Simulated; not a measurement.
# Quasiparticle gap of SrZrS3 (Pnma), part 2 of 2

How far does one-shot GW move the LDA gap of SrZrS3 (Pnma)?

LDA, then G0W0 on it, plane waves, PAW. Known limits of the many-body steps: not at the basis limit; no spin-orbit coupling; coarse k mesh.

So far. Step 2 (Bands along the symmetry lines): The gap is direct, at Γ. Step 3 (One-shot GW): The gap on the mesh goes from 0.37 eV to 1.33 eV, a correction of +0.96 eV. Between the two edge states, bare exchange in place of the xc potential would open the gap by 6.86 eV, and correlation takes back 5.90 eV.

**4. What spin-orbit coupling does to the gap**

The many-body steps leave out spin-orbit coupling, so its effect is taken from a two-component run, with twice the bands.

This step: DFT, LDA with spin-orbit coupling, plane waves, PAW.

Input file input.yaml:

```yaml
crystal:
  lattice:
    - [8.504, 0.0, 0.0]
    - [0.0, 3.82, 0.0]
    - [0.0, 0.0, 13.917]
  atoms:
    - { symbol: Sr, position: [0.0639569383, 0.25, 0.1809669861] }
    - { symbol: Sr, position: [0.9360430617, 0.75, 0.8190330139] }
    - { symbol: Sr, position: [0.5639569383, 0.25, 0.3190330139] }
    - { symbol: Sr, position: [0.4360430617, 0.75, 0.6809669861] }
    - { symbol: Zr, position: [0.6733195468, 0.75, 0.0554089213] }
    - { symbol: Zr, position: [0.1733195468, 0.75, 0.4445910787] }
    - { symbol: Zr, position: [0.8266804532, 0.25, 0.5554089213] }
    - { symbol: Zr, position: [0.3266804532, 0.25, 0.9445910787] }
    - { symbol: S, position: [0.6626736242, 0.75, 0.4842720432] }
    - { symbol: S, position: [0.2073510717, 0.25, 0.7845789962] }
    - { symbol: S, position: [0.4866046753, 0.25, 0.1053468256] }
    - { symbol: S, position: [0.9866046753, 0.25, 0.3946531744] }
    - { symbol: S, position: [0.3373263758, 0.25, 0.5157279568] }
    - { symbol: S, position: [0.0133953247, 0.75, 0.6053468256] }
    - { symbol: S, position: [0.1626736242, 0.75, 0.0157279568] }
    - { symbol: S, position: [0.7073510717, 0.25, 0.7154210038] }
    - { symbol: S, position: [0.2926489283, 0.75, 0.2845789962] }
    - { symbol: S, position: [0.7926489283, 0.75, 0.2154210038] }
    - { symbol: S, position: [0.8373263758, 0.25, 0.9842720432] }
    - { symbol: S, position: [0.5133953247, 0.75, 0.8946531744] }
kpoints:
  mp_grid: { grid: [4, 6, 2] }
  band_path:
    path:
      - [0.0, 0.0, 0.0]
      - [0.5, 0.0, 0.0]
      - [0.5, 0.5, 0.0]
      - [0.0, 0.5, 0.0]
      - [0.0, 0.0, 0.5]
      - [0.5, 0.0, 0.5]
      - [0.5, 0.5, 0.5]
      - [0.0, 0.5, 0.5]
    npoints: 1
hamiltonian:
  xc: lda
scf:
  occupations: { method: fermi_dirac, width: 0.02 }
  n_extra_bands: 20
magnetization:
  noncollinear: true
  spin_orbit: true
output:
  eigenvalues: true
```

Command:

```console
$ dft run input.yaml --threads 32 --pin off --max-ram 129024MiB --backend cuda --events-out ev --progress --plain --runs-dir out --devices 1 --max-vram 157GiB  # rebuilt from the run's record
```

Numbers of over 12 decimals in the logs are rounded to 6 here.

Output:

```text
[...]
GPUs: using 1 of 1 available (devices: 1).
[...]
non-collinear run that drives no moment, with spin-orbit: no starting moment large enough to seed its density (crystal.atoms[].spin), no starting occupations that ask for one, no magnetisation constraint and no magnetic field, so the semilocal B_xc is pinned to zero
[...]
GPU FFT provider: cuFFT
GPU libraries: cuBLAS 13.8.1, cuFFT 12.4.0, cuSOLVER 12.3.2
[...]
Crystal: 20 atoms, lattice volume = 452.098 Å³
Basis set: ecut = 420 eV, 8843 PW (Γ)
Bands: 180, of which v1, the nominal top of the filled ones, is band 160 counted from 1 (159 counted from 0)
Symmetry: 8 space group operations + 8 with time reversal
[...]
k-points: 24 of 48
Projection manifold: j_resolved (fully-relativistic pseudo-atomic orbitals)
[...]
GPU buffer pool allocated for 155520 grid points (all kernels)
[...]
SCF iter   1: F=—  HF=-40567.499494 eV  |F-HF|=—  |Δ(HF+E_count)|=         —  Δρ=3.23e-2  dr2=6.98e0  dr2_m=0.00e0 (ungated)  ethr=3.10e-3  |M|=0.00e0 ∫|m|=0.00e0 μB  |m|>n=0.0e0 m-floor=0.0e0 τ_xc=0.0e0  β_m=0.30  ⟨swp⟩=7.9  Hψ=12308  notcnv=0  defer=10
[...]
spin=Noncollinear: Resta preconditioning applied to the charge; magnetization (m_x, m_y, m_z) channels mix plain (no charge-response kernel on spin).
SCF iter   2: F=—  HF=-40566.249392 eV  |F-HF|=—  |Δ(HF+E_count)|=    1.25e0  Δρ=2.28e-2  dr2=3.54e0  dr2_m=0.00e0 (ungated)  ethr=3.10e-3  |M|=0.00e0 ∫|m|=0.00e0 μB  |m|>n=0.0e0 m-floor=0.0e0 τ_xc=0.0e0  β_m=0.65  ⟨swp⟩=1.0  Hψ=2568  notcnv=0  defer=16
[...]
SCF iter  10: F=-40564.876488 eV  HF=-40564.876488 eV  |F-HF|=4.70e-9  |Δ(HF+E_count)|=   1.80e-8  Δρ=9.81e-7  dr2=8.22e-9  dr2_m=0.00e0 (ungated)  ethr=6.25e-11  |M|=0.00e0 ∫|m|=0.00e0 μB  |m|>n=0.0e0 m-floor=0.0e0 τ_xc=0.0e0  ⟨swp⟩=3.0  Hψ=4669  notcnv=0
SCF 1 converged in 10 iterations: F = -40564.876488 eV  dr2 = 8.22e-9
[...]
SCF converged after 10 iterations
Magnetization: |M| = 0.0000 μB,  M = (+0.0000, +0.0000, +0.0000) μB
Absolute magnetization: 0.0000 μB (∫|m|)
  site 0: m = (+0.0000, +0.0000, +0.0000) μB, |m| = 0.0000 μB  (R = 1.25 Å)
  site 1: m = (+0.0000, +0.0000, +0.0000) μB, |m| = 0.0000 μB  (R = 1.25 Å)
  site 2: m = (+0.0000, +0.0000, +0.0000) μB, |m| = 0.0000 μB  (R = 1.25 Å)
  site 3: m = (+0.0000, +0.0000, +0.0000) μB, |m| = 0.0000 μB  (R = 1.25 Å)
  site 4: m = (+0.0000, +0.0000, +0.0000) μB, |m| = 0.0000 μB  (R = 1.01 Å)
  site 5: m = (+0.0000, +0.0000, +0.0000) μB, |m| = 0.0000 μB  (R = 1.01 Å)
  site 6: m = (+0.0000, +0.0000, +0.0000) μB, |m| = 0.0000 μB  (R = 1.01 Å)
  site 7: m = (+0.0000, +0.0000, +0.0000) μB, |m| = 0.0000 μB  (R = 1.01 Å)
[...]
site 16: m = (+0.0000, +0.0000, +0.0000) μB, |m| = 0.0000 μB  (R = 1.01 Å)
  site 17: m = (+0.0000, +0.0000, +0.0000) μB, |m| = 0.0000 μB  (R = 1.01 Å)
  site 18: m = (+0.0000, +0.0000, +0.0000) μB, |m| = 0.0000 μB  (R = 1.06 Å)
  site 19: m = (+0.0000, +0.0000, +0.0000) μB, |m| = 0.0000 μB  (R = 1.06 Å)
Free energy (F): -40564.876488 eV
[...]
Internal energy: -40564.876487 eV  (E = F + TS)
E sigma→0 (E₀):  -40564.876487 eV
Entropy (-TS):   -0.000001 eV (-0.000 meV/atom)
Fermi energy:    8.119104 eV
[...]
--- Band table (eV; the first three rows and the last of 24) ---
[... rows of the band table ...]
```

Elapsed: 3.2 s, on 1 × NVIDIA GB200 with 32 threads of Arm Neoverse V2, shared host; peak memory 2 GiB.

Numbers from this step:

```
gap                  : 0.3754 eV
valence top at       : Γ
conduction bottom at : Γ
least direct gap     : 0.3754 eV
```

The gap is that of LDA.

With spin-orbit coupling the LDA gap goes from 0.379 eV to 0.375 eV, a change of −0.004 eV, read at the same corners and edge points and on the mesh. Added to the G0W0 gap, 1.332 eV, it gives 1.329 eV.

**5. Summary of results**

```
LDA gap                    : 0.38 eV, direct
G0W0 gap on the mesh       : 1.33 eV, from k = Γ to k = Γ
with the spin-orbit change : 1.33 eV
GW settings                : 2×4×2 mesh, 1349 empty bands, screening to 120 eV
known limits               : not at the basis limit; coarse k mesh
```

**Reading.** G0W0 changes the gap by +0.96 eV, from 0.37 eV to 1.33 eV on the mesh: the valence edge shifts by −0.36 eV and the conduction edge by +0.60 eV on the run's own scale. Z is 0.74 and 0.76 at the edges, as usual for well-defined quasiparticles. The GW step took 51 s, about 16 times the 3.3 s of the LDA step. The run is at finite bands, cutoff and mesh; with a second rung (707 bands and 72 eV gave 1.22 eV, 1429 bands and 120 eV 1.33 eV), a line in one over the bands estimates the limit at 1.44 eV on this mesh. The 2×4×2 mesh is coarse for this cell (its supercell is 15 Å along the shortest edge). The RPA ε∞ on it, from the LDA start, is 7.16, 7.45 and 10.56; such meshes misread the long-range screening, most where the gap is narrow.

[Paths, hosts, dates, memory and timing lines, banners, echoed tables and standing remarks are left out of the program output.]

[Logs are printed without paths, hosts, clocks, repeated set-up lines and the standing remarks that a program may print on its own settings, such as how far it seeks lower states.]

[Runs of the session that timed out or met a known fault of the program may be left out.]

[Cells called generated may have been cut or substituted from an entry of the Crystallography Open Database or the Materials Project.]

[Hosts, paths, dates, database ids (printed as entryN), source tags and the programs' standing remarks are cut or masked in the printed files.]
